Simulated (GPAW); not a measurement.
# Near-edge structure at the C K edge of Nb2CS2 (P-3m1), part 2 of 3

Aim: the near-edge shape at the C K edge of Nb2CS2 (P-3m1), and what the core hole does to it.

GPAW 26.7.0; X-ray absorption from dipole matrix elements to empty bands, plane-wave PAW LDA.

So far. Step 2 (The field without a hole): The mesh shows no gap, so the system is treated as a metal and the core electron is put at the Fermi level (neutral cell). Step 3 (Spectrum without a core hole, C atom 5): Main maxima below 24 eV (height): 2.2 eV (1.66), 5.8 eV (2.14) and 11.2 eV (1.29). A K edge sees empty p states; the first features are C p mixed into the empty d states of the Nb neighbours, and the broad ones above probably into the cations' higher empty bands.

### Step 5. Spectrum with XCH, C atom 5

The holes are 5.7 Å apart. In GPAW the data set carries the hole's charge, so charge=0 means a charged cell and charge=-1 a neutral one. The excited electron is kept in the cell, where it fills the lowest empty states and screens the hole. After the field has converged, empty bands are computed with the density fixed and the dipole matrix elements are summed.

The input, xas.py:

```python
import numpy as np
from ase import Atoms
from ase.parallel import parprint, paropen
from gpaw import GPAW, PW, FermiDirac, Mixer, MixerDif, setup_paths
from gpaw.test import gen
setup_paths.insert(0, '.')
gen('C', name='fch1s', xcname='LDA', corehole=(1, 0, 1), write_xml=True)
from gpaw.mpi import world
world.barrier()

atoms = Atoms('Nb6S6C3',
    cell=[[4.9035, -2.83103704, 0],
     [-4.9035, -2.83103704, 0],
     [0, 0, -8.547]],
    scaled_positions=[[0, 0.66666667, 0.141],
     [0.66666667, 0, 0.141],
     [0.33333333, 0.33333333, 0.141],
     [0.66666667, 0.66666667, 0.859],
     [0.33333333, 0, 0.859],
     [0, 0.33333333, 0.859],
     [0, 0.66666667, 0.667],
     [0.66666667, 0, 0.667],
     [0.33333333, 0.33333333, 0.667],
     [0.66666667, 0.66666667, 0.333],
     [0.33333333, 0, 0.333],
     [0, 0.33333333, 0.333],
     [0, 0, 0],
     [0.66666667, 0.33333333, 0],
     [0.33333333, 0.66666667, 0]],
    pbc=True)
atoms.calc = calc = GPAW(legacy_gpaw=True, mode=PW(430, force_complex_dtype=True), xc='LDA', setups={12: 'fch1s'},
    kpts={'size': (4, 4, 3), 'gamma': True}, occupations=FermiDirac(0.1),
    charge=-1, mixer=Mixer(0.1, 5, 50), maxiter=150,
    convergence={'density': 0.0001, 'eigenstates': 1e-6}, txt='scf.txt')
energy = atoms.get_potential_energy() + calc.get_reference_energy()
ef = calc.get_fermi_level()
out = dict(energy=energy, fermi=ef, forces=atoms.get_forces().tolist())
parprint(f'all-electron energy {energy:.4f} eV, Fermi level {ef:.4f} eV')
ev = np.array([[calc.get_eigenvalues(k, s) for k in range(len(calc.get_ibz_k_points()))] for s in range(calc.get_number_of_spins())])
out['homo'], out['lumo'], out['counts'] = ev[ev < ef].max(), ev[ev > ef].min(), sorted(set((ev < ef).sum((0, 2)).tolist()))
out['filled'] = (ev[:, 0] < ef).sum(1).tolist()

from ase.units import Ha
from gpaw.xas import dipole_matrix_elements
nb = int(calc.get_number_of_electrons() / 2) + 174
top, nb = nb, nb + 8 + nb // 12
nscf = calc.fixed_density(kpts={'size': (5, 5, 3), 'gamma': True}, nbands=nb,
    convergence={'bands': top, 'eigenstates': 5e-3}, maxiter=60, txt='nscf.txt')
cell = atoms.cell.array
ops = [cell.T @ U.T @ np.linalg.inv(cell.T) for U in nscf.wfs.kd.symmetry.op_scc]
E = np.arange(-6, 34, 0.1)
fwhm = np.interp(E, [4, 25], [0.9, 3.5])
Y, X, zero, highest = 0, 0, 1e9, 1e9
for spin in range(nscf.get_number_of_spins()):
    wfs = nscf.wfs
    mine = wfs.bd.get_slice()  # this rank's bands
    A = dipole_matrix_elements(wfs.setups[12])
    eps = np.zeros((wfs.kd.nibzkpts, nb))
    d = np.zeros((3, A.shape[1], wfs.kd.nibzkpts, nb), complex)
    for kpt in wfs.kpt_u:
        if kpt.s == spin and 12 in kpt.P_ani:
            eps[kpt.k, mine] = kpt.eps_n * Ha
            d[:, :, kpt.k, mine] = (kpt.weight * wfs.nspins / 2) ** 0.5 * np.inner(A, kpt.P_ani[12])
    world.sum(eps)
    world.sum(d)
    T = np.einsum('amkn,bmkn->abkn', d, d.conj()).real
    T = sum(np.einsum('ai,ijkn,bj->abkn', R, T, R) for R in ops) / len(ops)
    empty = eps > ef
    zero, highest = min(zero, eps[empty].min()), min(highest, eps[:, top - 1].min())
    lines = [(eps, T, empty)] if spin == 0 else lines + [(eps, T, empty)]
for eps, T, empty in lines:
    f = np.einsum('aakn->akn', T).reshape(3, -1)
    x = eps.ravel() - zero
    w = np.interp(x, E, fwhm) / 2.35482
    g = np.exp(-0.5 * ((E[:, None] - x) / w) ** 2) / (w * (2 * np.pi) ** 0.5)
    Y = Y + (f * empty.ravel()) @ g.T
    X = X + (f * ~empty.ravel()) @ g.T
out.update(E=E.round(2).tolist(), xas=Y.tolist(), xes=X.tolist(), zero=zero, valid=highest - zero, nk=len(eps), nb=nb)
for i in range(0, len(E), 10):
    parprint(f'{E[i]:7.2f}', *(f'{v:10.3e}' for v in Y[:, i]))
import json
with paropen('out.json', 'w') as f:
    json.dump(out, f)
```

The run is started by

```sh
$ OMP_NUM_THREADS=1 mpirun -n 4 gpaw python xas.py
```

Numbers of over 12 decimals in the logs are rounded to 6 here.

The log of the run:

```text
Input parameters:
  charge: -1
  convergence: {density: 0.0001,
                eigenstates: 1e-06}
  kpts: {gamma: True,
         size: (4, 4, 3)}
  maxiter: 150
  mixer: {backend: pulay,
          beta: 0.1,
          method: separate,
          nmaxold: 5,
          weight: 50}
  mode: {ecut: 430.0,
         force_complex_dtype: True,
         name: pw}
  occupations: {fixmagmom: False,
                name: fermi-dirac,
                width: 0.1}
  setups: {12: fch1s}

Initialize ...

[... PAW data sets ...]

Reference energy: -690475.600625  # eV

Spin-paired calculation

[... convergence settings ...]
Symmetries present (total): 4
  [... symmetry matrices ...]

48 k-points: 4 x 4 x 3 Monkhorst-Pack grid + [1/8,1/8,0.000000]
17 k-points in the irreducible part of the Brillouin zone
       k-points in crystal coordinates                weights
   0:     0.00000000    0.00000000    0.00000000          1/48
   1:     0.00000000    0.00000000    0.33333333          2/48
   2:     0.25000000   -0.25000000    0.00000000          2/48
   3:     0.25000000   -0.25000000    0.33333333          4/48
   4:     0.25000000    0.00000000   -0.33333333          4/48
   5:     0.25000000    0.00000000    0.00000000          4/48
   6:     0.25000000    0.00000000    0.33333333          4/48
   7:     0.25000000    0.25000000   -0.33333333          2/48
   8:     0.25000000    0.25000000    0.00000000          2/48
   9:     0.25000000    0.25000000    0.33333333          2/48
          ...
  16:     0.50000000    0.50000000    0.33333333          2/48

Wave functions: Plane wave expansion
  Cutoff energy: 430.000 eV
  Number of coefficients (min, max): 4778, 4841
  Pulay-stress correction: 0.000000 eV/Ang^3 (de/decut=0.000000)
  Using FFTW library
  Wavefunction extrapolation:
    Improved wavefunction reuse through dual PAW basis

Occupation numbers: Fermi-Dirac:
  width: 0.1000  # eV

Eigensolver
   Davidson(niter=2)

Densities:
  Coarse grid: 28*28*42 grid
  Fine grid: 56*56*84 grid
  Total Charge: 0.000000

Density mixing:
  Method: separate
  Backend: pulay
  Linear mixing parameter: 0.1
  old densities: 5
  Width of damping distribution: 1.1
  Damping of long wavelength oscillations: 50

[... Hamiltonian set-up ...]
Number of atoms: 15
Number of atomic orbitals: 114
Number of bands in calculation: 81
Number of valence electrons: 127
Bands to converge: occupied

... initialized

Initializing position-dependent things.

Density initialized from atomic densities
Creating initial wave functions:
  81 bands from LCAO basis set

                  C

        Nb  C    Nb C    Nb

             S       S

               S

        S        S       S
             Nb      Nb

               Nb

Atomic positions and initial magnetic moments

Positions:
   0 Nb    -3.269000   -1.887358   -1.205127    ( 0.0000,  0.0000,  0.0000)
   1 Nb     3.269000   -1.887358   -1.205127    ( 0.0000,  0.0000,  0.0000)
   2 Nb     0.000000   -1.887358   -1.205127    ( 0.0000,  0.0000,  0.0000)
   3 Nb    -0.000000   -3.774716   -7.341873    ( 0.0000,  0.0000,  0.0000)
   4 Nb     1.634500   -0.943679   -7.341873    ( 0.0000,  0.0000,  0.0000)
   5 Nb    -1.634500   -0.943679   -7.341873    ( 0.0000,  0.0000,  0.0000)
   6 S     -3.269000   -1.887358   -5.700849    ( 0.0000,  0.0000,  0.0000)
[...]
12 C      0.000000    0.000000    0.000000    ( 0.0000,  0.0000,  0.0000)
  13 C      1.634500   -2.831037    0.000000    ( 0.0000,  0.0000,  0.0000)
  14 C     -1.634500   -2.831037    0.000000    ( 0.0000,  0.0000,  0.0000)

Unit cell:
           periodic     x           y           z      points  spacing
  1. axis:    yes    4.903500   -2.831037    0.000000    28     0.1751
  2. axis:    yes   -4.903500   -2.831037    0.000000    28     0.1751
  3. axis:    yes    0.000000    0.000000   -8.547000    42     0.2035

  Lengths:   5.662074   5.662074   8.547000
  Angles:   90.000000  90.000000 120.000000

Effective grid spacing dv^(1/3) = 0.1932

iter:   1  -187.825975
iter:   2  -170.495866   -0.41  -0.96
iter:   3  -159.039307   -0.29  -1.06
iter:   4  -157.525748   -0.76  -1.28
iter:   5  -157.142849   -1.40  -1.42
iter:   6  -157.115404   -1.98  -1.77
iter:   7  -157.108482c  -2.67  -2.03
iter:   8  -157.085125c  -2.84  -2.07
iter:   9  -157.074238c  -3.06  -2.51
iter:  10  -157.073271c  -3.98  -2.76
iter:  11  -157.073040c  -4.57  -2.87
iter:  12  -157.072678c  -4.92  -3.06
iter:  13  -157.072633c  -5.02  -3.32
iter:  14  -157.072646c  -6.06c -3.69
iter:  15  -157.072638c  -5.50  -3.78
iter:  16  -157.072631c  -6.30c -3.97
iter:  17  -157.072629c  -7.47c -4.40c

Converged after 17 iterations.

Dipole moment: (0.000000, 0.000000, -0.000000) |e|*Ang

Energy contributions relative to reference atoms: (reference = -690475.600625)

Kinetic:        +46.669759
Potential:      -90.336538
External:        +0.000000
XC:            -112.746741
Entropy (-ST):   -0.148099
Local:           -0.585059
SIC:             +0.000000
--------------------------
Free energy:   -157.146678
Extrapolated:  -157.072629

Showing only first 2 kpts
 Kpt  Band  Eigenvalues  Occupancy
  0    61      8.68620    1.77886
  0    62      8.68621    1.77885
  0    63      9.34101    0.02279
  0    64      9.35078    0.02069

  1    61      8.58765    1.91131
  1    62      8.93028    0.82394
  1    63      9.42484    0.00992
[...]
Fermi level: 8.89470

No gap
No difference between direct/indirect transitions

Forces in eV/Ang:
  0 Nb    0.53061    0.30635    0.62321
  1 Nb   -0.53061    0.30635    0.62321
  2 Nb    0.00000   -0.61269    0.62322
  3 Nb    0.00000    0.61269   -0.62322
  4 Nb    0.53061   -0.30635   -0.62321
  5 Nb   -0.53061   -0.30635   -0.62321
  6 S     0.10723    0.06191   -0.63510
[...]
12 C     0.00000    0.00000    0.00000
 13 C     0.00003    0.00000    0.00000
 14 C    -0.00003    0.00000    0.00000
Scalar-relativistic atomic LDA calculation for C (Carbon, Z=6)
Core hole in 1s state (1s occupation: 1.0)
300 radial gridpoints.
|------------------------------------------------|
|------------------------------------------------|
[... the atom generator's iteration count ...]

Energy contributions:
-------------------------
Kinetic:      +26.191319
XC:            -3.250568
Potential:    -49.301465
-------------------------
Total:        -26.360713

state      eigenvalue         ekin         rmax
-----------------------------------------------
1s^1.0 :   -12.242791    17.075241        0.169
2s^2.0 :    -1.088966     2.357774        1.067
2p^2.0 :    -0.788324     2.200265        0.916
-----------------------------------------------
(units: Bohr and Hartree)

Generating PAW setup
Kinetic energy of the core from tauc = 17.083225
Cutoffs:
rc(s)=1.200
rc(p)=1.200
rc(d)=1.200
rc(vbar)=1.080
rc(comp)=1.200
rc(nct)=1.200

Kinetic energy of the core states: 17.075241
Charge: 1.0
Core electrons: 1.0
Valence electrons: 4.0
Pseudo-core charge: 0.009839
Shape function alpha=6.944
Pseudo-electron charge 3.948111
state    eigenvalue         norm
--------------------------------
2s(2) :    -1.088966     1.079442
*s    :    -0.088966
2p(2) :    -0.788324     0.889693
*p    :     0.211676
*d    :     0.000000
--------------------------------

Diagonalizing with gridspacing h=0.050

state   all-electron     PAW
-------------------------------
2s:      -1.088966    -1.089850
2p:      -0.788324    -0.789871
*d:                   -0.068511
*f:                   -0.014334
-------------------------------
all-electron energy -690632.6733 eV, Fermi level 8.8947 eV
[...]
31.00  1.947e-04  1.947e-04  1.832e-04
  32.00  1.836e-04  1.836e-04  2.209e-04
  33.00  1.753e-04  1.753e-04  2.521e-04
```

The job ended after 86 s (4 MPI ranks of AMD EPYC 9R45 (Zen 5), shared host; peak memory 0.55 GiB).

The C K spectrum, C atom 5, excited-electron core hole (neutral cell) (energy from the lowest empty level; intensity scaled to a mean of 1 over the first 20 eV; polarised curves are means over the symmetry-equivalent atoms):

```csv
E (eV),isotropic,ε ⊥ c,ε ∥ c
-2.0,0.00,0.00,0.00
-1.5,0.00,0.00,0.00
-1.0,0.00,0.00,0.00
-0.5,0.02,0.03,0.01
0.0,0.21,0.26,0.12
0.5,0.72,0.72,0.71
1.0,1.64,1.40,2.14
1.5,2.47,2.22,2.96
2.0,2.20,1.82,2.97
2.5,1.39,0.94,2.30
3.0,0.85,0.59,1.36
3.5,0.92,0.59,1.57
4.0,1.21,0.91,1.81
4.5,1.77,1.89,1.52
5.0,2.35,3.04,0.99
5.5,2.08,2.80,0.64
6.0,1.22,1.57,0.52
6.5,0.71,0.86,0.40
7.0,0.63,0.75,0.39
7.5,0.68,0.69,0.66
8.0,0.82,0.64,1.18
8.5,0.98,0.66,1.63
9.0,1.05,0.74,1.65
9.5,1.06,0.91,1.37
10.0,1.12,1.11,1.14
10.5,1.16,1.22,1.03
11.0,1.14,1.23,0.95
11.5,1.07,1.18,0.84
12.0,0.99,1.13,0.71
12.5,0.93,1.09,0.60
13.0,0.88,1.05,0.54
13.5,0.82,0.96,0.53
14.0,0.75,0.85,0.56
14.5,0.68,0.72,0.60
15.0,0.62,0.60,0.65
15.5,0.58,0.50,0.73
16.0,0.55,0.43,0.80
16.5,0.54,0.37,0.87
17.0,0.52,0.34,0.89
17.5,0.51,0.33,0.87
18.0,0.49,0.34,0.79
18.5,0.48,0.37,0.69
19.0,0.47,0.41,0.60
19.5,0.47,0.44,0.54
20.0,0.47,0.46,0.50
20.5,0.47,0.46,0.47
21.0,0.46,0.46,0.46
21.5,0.45,0.45,0.45
22.0,0.45,0.45,0.45
22.5,0.46,0.47,0.45
23.0,0.49,0.50,0.46
23.5,0.52,0.55,0.47
24.0,0.56,0.60,0.48
24.5,0.60,0.65,0.49
25.0,0.63,0.69,0.50
25.5,0.65,0.72,0.51
26.0,0.67,0.75,0.52
26.5,0.70,0.77,0.54
27.0,0.72,0.80,0.56
27.5,0.74,0.82,0.58
28.0,0.76,0.85,0.59
28.5,0.77,0.86,0.60
29.0,0.78,0.87,0.60
29.5,0.78,0.86,0.61
30.0,0.77,0.84,0.64
30.5,0.77,0.82,0.68
31.0,0.77,0.79,0.74
31.5,0.78,0.76,0.82
32.0,0.79,0.74,0.90
```

Main maxima below 24 eV (height): 1.6 eV (2.50), 5.1 eV (2.39) and 10.6 eV (1.16). 

The total-energy difference is 286.12 eV. One term is added: -6.67 eV, since the hole is spin-paired here and a spin-polarised one costs that much less in the free atom (computed apart). The photon energy is then 279.45 eV. The functional leaves an error in such absolute values: in the free atom LDA prices this hole 2.9 eV below PBE (computed apart), and PBE is itself good to a few eV.

### Step 6. Spectrum with HCH, C atom 5

The holes are 5.7 Å apart. The data set carries half a charge, which charge=0 leaves uncompensated but for the background. Half a hole is Slater's transition state, a compromise that weakens the attraction. After the field has converged, empty bands are computed with the density fixed and the dipole matrix elements are summed.

Changed against the first core-hole run: core hole from full to half.

Edit xas.py of step 5 so:

```diff
@@ -6,3 +6,3 @@
 setup_paths.insert(0, '.')
-gen('C', name='fch1s', xcname='LDA', corehole=(1, 0, 1), write_xml=True)
+gen('C', name='hch1s', xcname='LDA', corehole=(1, 0, 0.5), write_xml=True)
 from gpaw.mpi import world
@@ -30,5 +30,5 @@
     pbc=True)
-atoms.calc = calc = GPAW(legacy_gpaw=True, mode=PW(430, force_complex_dtype=True), xc='LDA', setups={12: 'fch1s'},
+atoms.calc = calc = GPAW(legacy_gpaw=True, mode=PW(430, force_complex_dtype=True), xc='LDA', setups={12: 'hch1s'},
     kpts={'size': (4, 4, 3), 'gamma': True}, occupations=FermiDirac(0.1),
-    charge=-1, mixer=Mixer(0.1, 5, 50), maxiter=150,
+    charge=0, mixer=Mixer(0.1, 5, 50), maxiter=150,
     convergence={'density': 0.0001, 'eigenstates': 1e-6}, txt='scf.txt')
```

The log of the run:

```text
Input parameters:
  convergence: {density: 0.0001,
                eigenstates: 1e-06}
  kpts: {gamma: True,
         size: (4, 4, 3)}
  maxiter: 150
  mixer: {backend: pulay,
          beta: 0.1,
          method: separate,
          nmaxold: 5,
          weight: 50}
  mode: {ecut: 430.0,
         force_complex_dtype: True,
         name: pw}
  occupations: {fixmagmom: False,
                name: fermi-dirac,
[...]
*p    :     0.540294
*d    :     0.000000
--------------------------------

Diagonalizing with gridspacing h=0.050

state   all-electron     PAW
-------------------------------
2s:      -0.769849    -0.770604
2p:      -0.459706    -0.460852
*d:                   -0.002995
*f:                    0.032558
-------------------------------
all-electron energy -690785.8438 eV, Fermi level 8.7431 eV
[...]
32.00  2.143e-04  2.143e-04  2.134e-04
  33.00  2.046e-04  2.046e-04  2.600e-04
[key lines of the parts left out:]
Converged after 17 iterations.
Dipole moment: (0.000000, 0.000000, -0.000000) |e|*Ang
Free energy:   -151.775395
Fermi level: 8.74309
```

The job ended after 86 s (4 MPI ranks; peak memory 0.55 GiB).

```csv
E (eV),first run,this run
-2.0,0.00,0.00
-1.0,0.00,0.01
0.0,0.21,0.40
1.0,1.64,0.89
2.0,2.20,2.04
3.0,0.85,1.10
4.0,1.21,0.99
5.0,2.35,1.80
6.0,1.22,1.95
7.0,0.63,0.74
8.0,0.82,0.76
9.0,1.05,0.97
10.0,1.12,1.10
11.0,1.14,1.21
12.0,0.99,1.10
13.0,0.88,0.99
14.0,0.75,0.89
15.0,0.62,0.72
16.0,0.55,0.61
17.0,0.52,0.56
18.0,0.49,0.52
19.0,0.47,0.49
20.0,0.47,0.48
21.0,0.46,0.46
22.0,0.45,0.44
23.0,0.49,0.45
24.0,0.56,0.51
25.0,0.63,0.57
26.0,0.67,0.62
27.0,0.72,0.66
28.0,0.76,0.71
29.0,0.78,0.75
30.0,0.77,0.76
31.0,0.77,0.76
32.0,0.79,0.77
```

Against the first run the r.m.s. difference is 24 %. A shift of +0.4 eV leaves 11 %. Another feature, at 5.6 eV (2.27), becomes the highest below 16 eV; the one at 1.6 eV (2.50) is now at 2.0 eV (2.04).

### Step 7. Reference energy of the cell

The cell and mesh change for the next run, so it gets a reference energy of its own.

The input, scf.py:

```python
import numpy as np
from ase import Atoms
from ase.parallel import parprint, paropen
from gpaw import GPAW, PW, FermiDirac, Mixer, MixerDif, setup_paths
from gpaw.test import gen
setup_paths.insert(0, '.')
gen('C', name='nch1s', xcname='LDA', corehole=(1, 0, 0), write_xml=True)
from gpaw.mpi import world
world.barrier()

atoms = Atoms('Nb2S2C',
    cell=[[3.269, 0, 0],
     [-1.6345, 2.83103704, 0],
     [0, 0, 8.547]],
    scaled_positions=[[0.66666667, 0.33333333, 0.859],
     [0.33333333, 0.66666667, 0.141],
     [0.66666667, 0.33333333, 0.333],
     [0.33333333, 0.66666667, 0.667],
     [0, 0, 0]],
    pbc=True)
atoms.calc = calc = GPAW(legacy_gpaw=True, mode=PW(430, force_complex_dtype=True), xc='LDA', setups={4: 'nch1s'},
    kpts={'size': (7, 7, 3), 'gamma': True}, occupations=FermiDirac(0.1),
    charge=0, mixer=Mixer(0.1, 5, 50), maxiter=150,
    convergence={'density': 0.0001, 'eigenstates': 1e-6}, txt='scf.txt')
energy = atoms.get_potential_energy() + calc.get_reference_energy()
ef = calc.get_fermi_level()
out = dict(energy=energy, fermi=ef, forces=atoms.get_forces().tolist())
parprint(f'all-electron energy {energy:.4f} eV, Fermi level {ef:.4f} eV')
ev = np.array([[calc.get_eigenvalues(k, s) for k in range(len(calc.get_ibz_k_points()))] for s in range(calc.get_number_of_spins())])
out['homo'], out['lumo'], out['counts'] = ev[ev < ef].max(), ev[ev > ef].min(), sorted(set((ev < ef).sum((0, 2)).tolist()))
out['filled'] = (ev[:, 0] < ef).sum(1).tolist()
import json
with paropen('out.json', 'w') as f:
    json.dump(out, f)
```

The run is started by

```sh
$ OMP_NUM_THREADS=1 mpirun -n 4 gpaw python scf.py
```

The log of the run:

```text
Input parameters:
  convergence: {density: 0.0001,
                eigenstates: 1e-06}
  kpts: {gamma: True,
         size: (7, 7, 3)}
  maxiter: 150
  mixer: {backend: pulay,
          beta: 0.1,
          method: separate,
          nmaxold: 5,
          weight: 50}
  mode: {ecut: 430.0,
         force_complex_dtype: True,
         name: pw}
  occupations: {fixmagmom: False,
                name: fermi-dirac,
[...]
2s(2) :    -0.501207     1.045313
*s    :     0.498793
2p(2) :    -0.198967     0.954320
*p    :     0.801033
*d    :     0.000000
--------------------------------

Diagonalizing with gridspacing h=0.050

state   all-electron     PAW
-------------------------------
2s:      -0.501207    -0.501829
2p:      -0.198967    -0.199729
*d:                    0.045938
*f:                    0.074849
-------------------------------
all-electron energy -230306.3211 eV, Fermi level 8.8655 eV
[key lines of the parts left out:]
Converged after 15 iterations.
Dipole moment: (-0.000000, 0.000000, 0.000000) |e|*Ang
Free energy:    -47.304720
Fermi level: 8.86551
```

The job ended after 5.7 s (4 MPI ranks; peak memory 0.2 GiB; 22 s of CPU time).

(Part 2 of 3 ends here.)

[Banner, clock and machine lines of the logs are left out without a mark of their own.]

[Logs are printed without paths, hosts, clocks, repeated set-up lines and the standing remarks that a program may print on its own settings, such as how far it seeks lower states.]

[Hosts, paths, dates, database ids (printed as entryN), source tags and the programs' standing remarks are cut or masked in the printed files.]

[Lists of maxima count a maximum above −3 eV only where it reaches 4 % of the highest in the window and stands out from its surroundings by 2 % of it (1.5 % where it reaches 55 %); shoulders and weaker maxima are passed over, and of the rest the first, up to two pre-edge ones and the few strongest are named.]
